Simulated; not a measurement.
# Al_i (6-fold void) (0) in a 72-atom cell of AlGaN2 (P3m1), part 2 of 2

How does the lattice of AlGaN2 (P3m1) respond to Al_i (6-fold void) at charge 0, and which states lie at the filling edge? The model is a cell of 72 host atoms with 1 Al put in.

Plane-wave PAW DFT, PBEsol; relaxation and single points of a defect supercell.

So far: The starting structure; Relaxing the atoms, PBEsol.

**3. Single point**

Level of this step: plane-wave PAW DFT, PBEsol; single point of a neutral defect supercell on the structure relaxed with PBEsol.

The relaxed structure is kept and the sampling changed to a 2×2×2 shifted mesh. This run also reports how far each state near the gap is spread, and the spin density at the nuclei.

The sampling is now a 2×2×2 shifted mesh.

Input file q0_M1.point/input.yaml:

```yaml
crystal:
  checkpoint: "../q0_M1.relax.run"
  host: checkpoint
basis:
  ecutwfc: 420
  xc_grid: 2
hamiltonian:
  xc: pbesol
kpoints:
  mp_grid: { grid: [2, 2, 2], shift: [0.5, 0.5, 0.5] }
magnetization:
  spin_polarized: true
  initial_magnetization: 1
  spin_locking: { lock_magnetization: hard }
scf:
  occupations: { method: fermi_dirac, width: 0.01 }
  max_iter: 60
output:
  forces: true
  eigenvalues: true
  charged_corrections:
    epsilon: [5.11, 5.11, 5.28]
    static_epsilon: [9.11, 9.11, 10.27]
    defect_position: [0.111111, 0.222222, 0.152244]
  eigenstates: { localisation: true }
  populations: true
  efg: {}
checkpoint:
  read: "../q0_M1.relax.run"
  write: "../q0_M1.point.run"
  compress: false
  write_wavefunctions: false
  write_every: 100000
```

Run with:

```console
$ dft run input.yaml --threads 4 --pin off --max-ram 7536MiB --backend cpu --events-out ev --progress --plain --runs-dir out
```

Numbers of over 12 decimals in the logs are rounded to 6 here.

Log:

```text
[...]
crystal.checkpoint: the structure is that of <dir>, a `relax` run, at its step 13: its result, under pbesol at a charge of 0 e; 73 atoms read, 0 with a starting moment; crystal.structure_sha256 for this input is
[...]
Crystal: 73 atoms, lattice volume = 786.622 Å³
Basis set: ecut = 420 eV, 15335 PW (Γ), exchange–correlation on 128×128×144 points (8 copies of the dense FFT grid, shifted against one another)
Bands: 309, of which v1, the nominal top of the filled ones, is band 236 counted from 1 (235 counted from 0)
Symmetry: 1 space group operations
[...]
k-points: 4 of 8 (time reversal used)
[...]
Stability of the state it starts from, as read at its close in the collinear treatment: not read negative (Ritz values of 1 − χ₀K, real part plus size of imaginary part, from 1.1 to 2.0, by its mixing steps under no symmetry); [...]
Starting moments: Σ|m| = 1 μB on 73 of 73 sites; this step starts from the density that it was given
[...]
iter 1 solved again at ethr=6.20e-6 eV; its pass at ethr=3.10e-3 eV (dr2=2.92e-2 eV) is discarded
[...]
SCF iter   8: F=-91034.304081 eV  HF=-91034.304081 eV  |F-HF|=3.46e-9  |Δ(HF+E_count)|=   6.93e-9  Δρ=7.27e-7 (↑7.08e-7 ↓7.27e-7)  dr2=1.23e-8  dr2_m=3.49e-10  M=1.000 μB ∫|m|=1.112 μB  ethr=2.12e-11  ⟨swp⟩=6.2  Hψ=7629  notcnv=0
SCF 1 converged in 8 iterations: F = -91034.304081 eV  dr2 = 1.23e-8
[...]
SCF converged after 8 iterations
[...]
Magnetization: 1.0000 μB (236.0000 up, 235.0000 down)
Absolute magnetization: 1.0992 μB (∫|ρ↑−ρ↓|, with the PAW one-centre terms)
[...]
Per-site moments (μB) at R_I (Å): [(0.00150435, 0.761640), (-0.000685494, 0.788506), (-0.00167249, 0.819587), [... 70 left out ...]
Free energy (F): -91034.304081 eV
[...]
Internal energy: -91034.304081 eV  (E = F + TS)
E sigma→0 (E₀):  -91034.304081 eV
Entropy (-TS):   -0.000000 eV (-0.000 meV/atom)
Fermi energy:    12.002365 (↑ 12.074638, ↓ 11.496920) eV
[...]
--- Forces (eV/Å), atoms counted from 1 ---
  atom   1  Al     0.02657526    -0.02098860    -0.00159979
  atom   2  Ga    -0.00453527    -0.00535806     0.01403979
  atom   3  N     -0.06771583     0.03644989    -0.02267213
  [... 1 atom left out ...]
  atom   5  Al     0.03592642    -0.00222337     0.02297628
  [... 4 atoms left out ...]
  atom  10  Ga     0.04282739     0.05458334     0.00747711
  atom  11  N     -0.03495664     0.04336320    -0.07367462
  [... 24 atoms left out ...]
  atom  36  N      0.02548772    -0.04414418     0.04941987
  atom  37  Al     0.00518346    -0.02061848     0.02450033
  [... 12 atoms left out ...]
  atom  50  Ga    -0.01819091    -0.09389793     0.00172980
  atom  51  N     -0.06529804     0.03173459    -0.07063507
  [... 21 atoms left out ...]
  atom  73  Al     0.00172469     0.00845873     0.02530234
  max |Σ_I F_I| component: 9.34e-5 eV/Å
--- PAW observables at the nuclei: V_zz in 10²¹ V/m², potentials from the cell's mean, atoms counted from 1 ---
  [... 2 lines on atoms farther from the defect left out ...]
  atom   2  Ga V_zz =    +9.981236   η = 0.0733   by run symmetry: allowed
            electrostatic potential = -4133.554763 V   contact ρ = 187030.940110 e/Å³   contact ρ_s (e/Å³): all electrons -0.050558, valence -0.050063
  atom   3  N  V_zz =    -1.092560   η = 0.5243   by run symmetry: allowed
[...]
atom   5  Al V_zz =    +2.732982   η = 0.9080   by run symmetry: allowed
[...]
atom  10  Ga V_zz =    +8.447290   η = 0.4807   by run symmetry: allowed
[...]
atom  11  N  V_zz =    -3.007953   η = 0.0616   by run symmetry: allowed
[...]
atom  36  N  V_zz =    -2.846577   η = 0.2012   by run symmetry: allowed
[...]
atom  37  Al V_zz =    +2.721849   η = 0.9115   by run symmetry: allowed
[...]
atom  50  Ga V_zz =    +8.453503   η = 0.4716   by run symmetry: allowed
[...]
atom  51  N  V_zz =    -3.014096   η = 0.0632   by run symmetry: allowed
[...]
atom  73  Al V_zz =    +5.024226   η = 0.7194   by run symmetry: allowed
[...]
--- Band table (eV; the first three rows and the last of 8) ---
[...]
[... further k-points left out ...]
--- Löwdin populations: 73 sites ---
  site symbol       q [e]    m [muB]
     0     Al      1.8970     0.0096
     1     Ga     12.2781    -0.0028
     2      N      5.8906    -0.0020
  [... 1 atom left out ...]
     4     Al      1.9027     0.0044
  [... 4 atoms left out ...]
     9     Ga     12.4982     0.1954
    10      N      5.9733     0.0912
  [... 24 atoms left out ...]
    35      N      5.7962     0.0544
    36     Al      1.9030     0.0044
  [... 12 atoms left out ...]
    49     Ga     12.4989     0.1944
    50      N      5.9736     0.0909
  [... 21 atoms left out ...]
    72     Al      2.3552     0.0743
  spilling = 0.004196 (of n_electrons = 471.000000)
```

Wall time 3.1 min (4 threads of Arm Neoverse V1, shared host); peak memory 4.9 GiB; 11 min of CPU time.

In the SCF lines HF is the Harris–Foulkes energy and dr2 the Hartree energy of the density residual, in eV; the loop may stop once dr2 is under the threshold and the program's other checks hold. Hψ counts applications of the Hamiltonian.

Under PBEsol at a 2×2×2 shifted mesh the largest force component on this structure is 0.09 eV/Å.

States next to the filling edge at the first k-point, on the run's own zero (eigenstates.tsv). The participation number counts the atoms that a state is spread over, of 73; bands count from 0.

```csv
spin,band,energy (eV),occupation,participation,largest share on,share
down,229,8.110,1.00,32.4,N12,0.07
down,230,8.136,1.00,34.4,N8,0.07
down,231,8.219,1.00,37.5,N52,0.05
down,232,8.325,1.00,29.6,N12,0.09
down,233,8.413,1.00,28.7,N12,0.09
down,234,10.901,1.00,10.3,Al73,0.20
down,235,12.093,0.00,15.3,Ga10,0.14
down,236,12.820,0.00,49.2,Al73,0.05
down,237,12.941,0.00,57.0,Al73,0.05
down,238,13.162,0.00,43.6,Al29,0.06
down,239,13.313,0.00,52.9,Al13,0.05
up,230,8.118,1.00,35.4,N8,0.07
up,231,8.192,1.00,38.6,N52,0.05
up,232,8.300,1.00,30.9,N12,0.08
up,233,8.389,1.00,31.2,N12,0.08
up,234,10.709,1.00,10.4,Al73,0.19
up,235,11.764,1.00,13.6,Ga10,0.15
up,236,12.791,0.00,46.3,Al73,0.06
up,237,12.906,0.00,56.9,Al73,0.05
up,238,13.109,0.00,44.3,Al29,0.06
up,239,13.266,0.00,51.7,Al13,0.05
up,240,13.489,0.00,57.2,Al13,0.05
```

Under PBEsol at the first k-point of a 2×2×2 shifted mesh, the highest filled state is spin up, spread over 14 of 73 atoms, and the lowest empty one, 0.33 eV above it, is spin down, spread over 15 of 73 atoms.

Löwdin populations of the atoms near the centre, and their excess over far atoms of the same element, which can also hold differences between inequivalent host sites (the log counts sites from 0):

```csv
atom,distance from the centre (Å),electrons,excess
Al73,0.47,2.355,0.451
N3,1.95,5.891,0.028
Ga2,2.17,12.278,0.010
Ga10,2.19,12.498,0.230
Ga50,2.20,12.499,0.230
N11,2.25,5.973,0.111
N51,2.26,5.974,0.111
Al37,2.60,1.903,-0.001
```

The largest moments in the atoms' spheres: N11 0.07, N51 0.07, Ga10 0.05, Ga50 0.05, N36 0.04, N4 0.04 μB.

Isotropic hyperfine couplings from the contact spin densities (Fermi contact term with core polarisation, no dipolar part), the largest:

```csv
atom,isotope,distance from the centre (Å),contact spin density (e/Å³),A (MHz)
Ga10,69Ga,2.19,8.31,1324.8
Ga50,69Ga,2.20,8.21,1308.3
Al73,27Al,0.47,-0.274,-47.3
N11,14N,2.25,0.628,30.1
N51,14N,2.26,0.622,29.8
N36,14N,2.65,0.472,22.6
N4,14N,2.65,0.461,22.1
Ga46,69Ga,6.33,0.102,16.3
N44,14N,4.00,0.228,10.9
N52,14N,4.01,0.223,10.7
```

From the caveats of place-levels on the PBEsol run of this state at a 2×2×2 shifted mesh, each cut to its opening words:

- charge 0 (1 μB): a band-filling correction moves a carrier to the host's band edge, which changes its energy by -0.176 eV
- charge 0 (1 μB): its alignment with the host at atomic sites is doubtful: the mean over the far sites moves by -0.0602 eV from their farther parts to their nearer, more than [...]
- charge 0 (1 μB): the far atoms show a dipole or second moment of the defect's charge, for which the correction takes or leaves out 0.092 eV: further moments aren't read, and [...]
- charge 0 (1 μB): its displacements don't fall off away from the defect: farther atoms stand 0.054 Å off the host's places

**4. What came out**

```
charge                                                                 : 0
total moment                                                           : 1.00 μB, locked in the input
energy gained in the first finished relaxation of this state as set up : 7.15 eV, from the start as set up
largest displacement from the places given at the start                : 0.49 Å
neighbours of Al73                                                     : N 1.92, N 1.92, N 2.04, Ga 2.36, Ga 2.36, Al 2.38 Å
highest filled state at the first k-point                              : spin up, spread over 14 of 73 atoms
lowest empty state at the first k-point                                : 0.33 eV above it, spin down, spread over 15 of 73 atoms
```

What this shows: At charge 0 the cell relaxes by 7.15 eV from its start (a figure that depends in part on that start) in its first finished relaxation; after the last one (PBEsol) atoms stand up to 0.49 Å from the places given at the start; at the first k-point the highest filled state is spread over 14 of 73 atoms and the lowest empty one lies 0.33 eV above it. place-levels (PBEsol) holds charge 0 at 1 μB, and puts (+1/0) at 3.21 eV (with band filling) above the valence top, with a gap of 2.82 eV. The energy fell by 7.153 eV from the randomly displaced start; against the sites as typed, N51 ends farthest off, by 0.49 Å, once the mean shift is taken out. Under PBEsol at a 2×2×2 shifted mesh, the place-levels run that reads this state adds a band-filling term of -0.18 eV, which it does where it finds carriers beyond a band edge of the host. Keep in mind: PBEsol makes the gap too small and tends to spread out bound carriers.

[Logs are printed without paths, hosts, clocks, repeated set-up lines and the standing remarks that a program may print on its own settings, such as how far it seeks lower states.]

[Hosts, paths, dates, database ids (printed as entryN), source tags and the programs' standing remarks are cut or masked in the printed files.]

[A defect's name tells the site on which it was built; relaxed atoms can leave that site.]

[For some hosts the program warned that the k-mesh of the response run may be too coarse for force constants and the static dielectric constant; such warnings are not shown here.]
